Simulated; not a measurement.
# VOF2 (model structure): what the settings do to the optical spectrum, part 2 of 2

Aim: to see which settings the spectrum of VOF2 (model structure) depends on, and what each costs. The cell was made here by substitution or stacking, whether or not such a phase is known.

DFT, PBE+U, plane-wave PAW, default files, scalar-relativistic, independent-particle optical response without local fields.

So far. Step 4 (Uniaxial strain, x +6.0 %): The static polarisability goes from 1.30 to 1.44 Å, the least direct gap goes from 2.65 to 2.51 eV, the onset goes from 3.46 to 2.94 eV and the strongest peak goes from 5.46 to 5.03 eV, at 1.3 times the base run's time. Step 6 (Functional PBEsol): The static polarisability goes from 1.30 to 1.32 Å, the least direct gap goes from 2.65 to 2.53 eV, the onset stays at 3.46 eV and the strongest peak hardly moves (5.458 to 5.450 eV), at about the same cost.

**7. Scissors of 0.5 eV (continued)**

The absorbance of the free sheet, E ∥ x has structure finer than the step of the table below, so its rows give means over 1 eV, whole bins alone (the curve runs from 0 to 20 eV). Peaks (eV: height): base run 4.1: 6.23, 5.5: 7.57, 7.4: 7.39, 8.7: 5.77, 19.2: 5.26; scissors of 0.5 eV 4.6: 6.94, 6.0: 8.20, 7.9: 7.85, 9.2: 6.08, 19.7: 5.39.

The runs together, line E ∥ x. Absorbance of the free sheet, E ∥ x against photon energy; means over each step:

| photon energy (eV) | base run (%) | scissors of 0.5 eV (%) |
| --- | --- | --- |
| 1 | 0 | 0 |
| 2 | 0.00135 | 0 |
| 3 | 0.206 | 0.0888 |
| 4 | 4.39 | 1.80 |
| 5 | 6.43 | 6.44 |
| 6 | 6.06 | 7.18 |
| 7 | 6.08 | 5.86 |
| 8 | 4.89 | 6.45 |
| 9 | 4.21 | 5.29 |
| 10 | 1.89 | 2.75 |
| 11 | 1.41 | 1.71 |
| 12 | 1.42 | 1.43 |
| 13 | 1.59 | 1.50 |
| 14 | 2.39 | 2.05 |
| 15 | 3.00 | 2.81 |
| 16 | 3.45 | 3.14 |
| 17 | 4.11 | 4.26 |
| 18 | 4.48 | 4.07 |
| 19 | 4.74 | 4.76 |

The static polarisability goes from 1.30 to 1.20 Å, the least direct gap goes from 2.65 to 3.15 eV, the onset goes from 3.46 to 3.95 eV and the strongest peak goes from 5.46 to 5.96 eV, at about the same cost.

**8. Open boundary along the normal**

A sheet's results per area should not hang on the cell's height; this step tests that.

input.yaml

```yaml
crystal:
  lattice:
    - [4.8437713203, -0.3542688859, 0.0]
    - [2.087122427, 2.2280350603, 0.0]
    - [0.0, 0.0, 17.47]
  atoms:
    - { symbol: V, position: [0.9335703784, 0.5664296216, 0.5], spin: 2.0 }
    - { symbol: F, position: [-0.00101033, 0.00101033, 0.4291877162] }
    - { symbol: F, position: [-0.00101033, 0.00101033, 0.5708122838] }
    - { symbol: O, position: [0.5019530315, -0.0019530315, 0.5] }
  periodic: [true, true, false]
magnetization:
  spin_polarized: true
kpoints:
  mp_grid: { grid: [11, 11, 1] }
scf:
  occupations: { method: gaussian, width: 0.02 }
hamiltonian:
  xc: pbe
  pseudopotentials: { kind: paw }
  hubbard: [{ species: V, l: d, u_eff: 3.25 }]
output:
  optics:
    e_range: [0, 20]
    de: 0.05
    sigma: 0.15
    nscf_kmesh: { grid: [20, 20, 1] }
    bands: { spectra_wanted_up_to: 20 }
```

On the command line:

```bash
dft run input.yaml --threads 4 --pin off --max-ram 8192MiB --backend cpu --events-out ev --progress --plain --runs-dir out
```

The job ended after 4 min (4 threads of Intel Xeon 6975P-C (Granite Rapids), shared host; peak memory 5.6 GiB).

Read-outs, printed or worked out from the files:

* site moments: 0.7559, 0.002328, 0.002328, -0.1219 μB
* static polarisability along x: 1.300 Å
* onset (0.5 % absorbance, or the direct gap if higher): 3.462 eV
* strongest absorbance peak: 5.458 eV
* peak absorbance: 7.570 %
* least direct gap on the mesh: 2.646 eV
* bands summed: 89
* spectra valid up to: 26.36 eV
* program's estimate of the k-sum error in Im epsilon: 0.46 %
* electrons in the f-sum: 14.82

The absorbance of the free sheet, E ∥ x has structure finer than the step of the table below, so its rows give means over 1 eV, whole bins alone (the curve runs from 0 to 20 eV). Peaks (eV: height): base run 4.1: 6.23, 5.5: 7.57, 7.4: 7.39, 8.7: 5.77, 19.2: 5.26; open boundary along the normal 4.1: 6.23, 5.5: 7.57, 7.4: 7.39, 8.7: 5.76, 19.2: 5.31.

The runs together, line E ∥ x. Table of absorbance of the free sheet, E ∥ x by photon energy; means over each step:

```
photon energy (eV)  base run (%)  open boundary along the normal (%)
                 1             0                                   0
                 2       0.00135                             0.00135
                 3         0.206                               0.206
                 4          4.39                                4.39
                 5          6.43                                6.43
                 6          6.06                                6.06
                 7          6.08                                6.08
                 8          4.89                                4.89
                 9          4.21                                4.22
                10          1.89                                1.87
                11          1.41                                1.44
                12          1.42                                1.37
                13          1.59                                1.71
                14          2.39                                2.28
                15          3.00                                2.94
                16          3.45                                3.62
                17          4.11                                3.97
                18          4.48                                4.50
                19          4.74                                4.77
```

The static polarisability stays at 1.30 Å, the least direct gap stays at 2.65 eV, the onset stays at 3.46 eV and the strongest peak stays at 5.46 eV, at 2.2 times the base run's time.

**9. Runs side by side**

Missteps, static runs and runs along another axis are left out of this table.

Times are for 4 threads of Intel Xeon 6975P-C (Granite Rapids), shared host. The series side by side:

```csv
no.,run,static polarisability along x (Å),"onset (0.5 % absorbance, or the direct gap if higher) (eV)",least direct gap on the mesh (eV),strongest absorbance peak (eV),time,memory (GiB)
1,spectrum,1.300,3.462,2.646,5.458,1.8 min,4.1
2,"uniaxial strain, x +6.0 %",1.445,2.941,2.513,5.027,2.3 min,3.9
3,functional PBEsol,1.319,3.455,2.526,5.450,1.7 min,4.2
4,scissors of 0.5 eV,1.204,3.948,3.146,5.957,93 s,4.1
5,open boundary along the normal,1.300,3.462,2.646,5.458,4 min,5.6
```

**10. Results**

```
static polarisability along x                         : 1.30 Å
onset (0.5 % absorbance, or the direct gap if higher) : 3.46 eV
strongest absorbance peak                             : 5.46 eV
peak absorbance                                       : 7.57 %
```

In words: The static polarisability, missteps apart, moves most in “uniaxial strain, x +6.0 %” (+11 %), “scissors of 0.5 eV” (-7 %) and “functional PBEsol” (+1 %). It changes by under 1 % in “open boundary along the normal”. The absorbance passes 0.5 % only at 3.46 eV, 0.82 eV above the least direct gap: the lowest transitions are weak or forbidden for this polarisation, or few states take part. Across the runs of step 9 the static polarisability along x runs from 1.20 Å (scissors of 0.5 eV) to 1.44 Å (uniaxial strain, x +6.0 %), while the wall time spans a factor of 2.6. Excitons and phonon-assisted transitions are missing, and so are local fields. In the base run ε includes the program's bounded estimate of what the bands above those summed add. The magnetic state comes from one start and need not be the lowest. In the base run the cell is 17.5 Å high, and the in-plane polarisability is (ε − 1) times that height over 4π; a run in another cell uses its own height.

[Logs are printed without paths, hosts, clocks, repeated set-up lines and the standing remarks that a program may print on its own settings, such as how far it seeks lower states.]

[Hosts, paths, dates, database ids (printed as entryN), source tags and the programs' standing remarks are cut or masked in the printed files.]
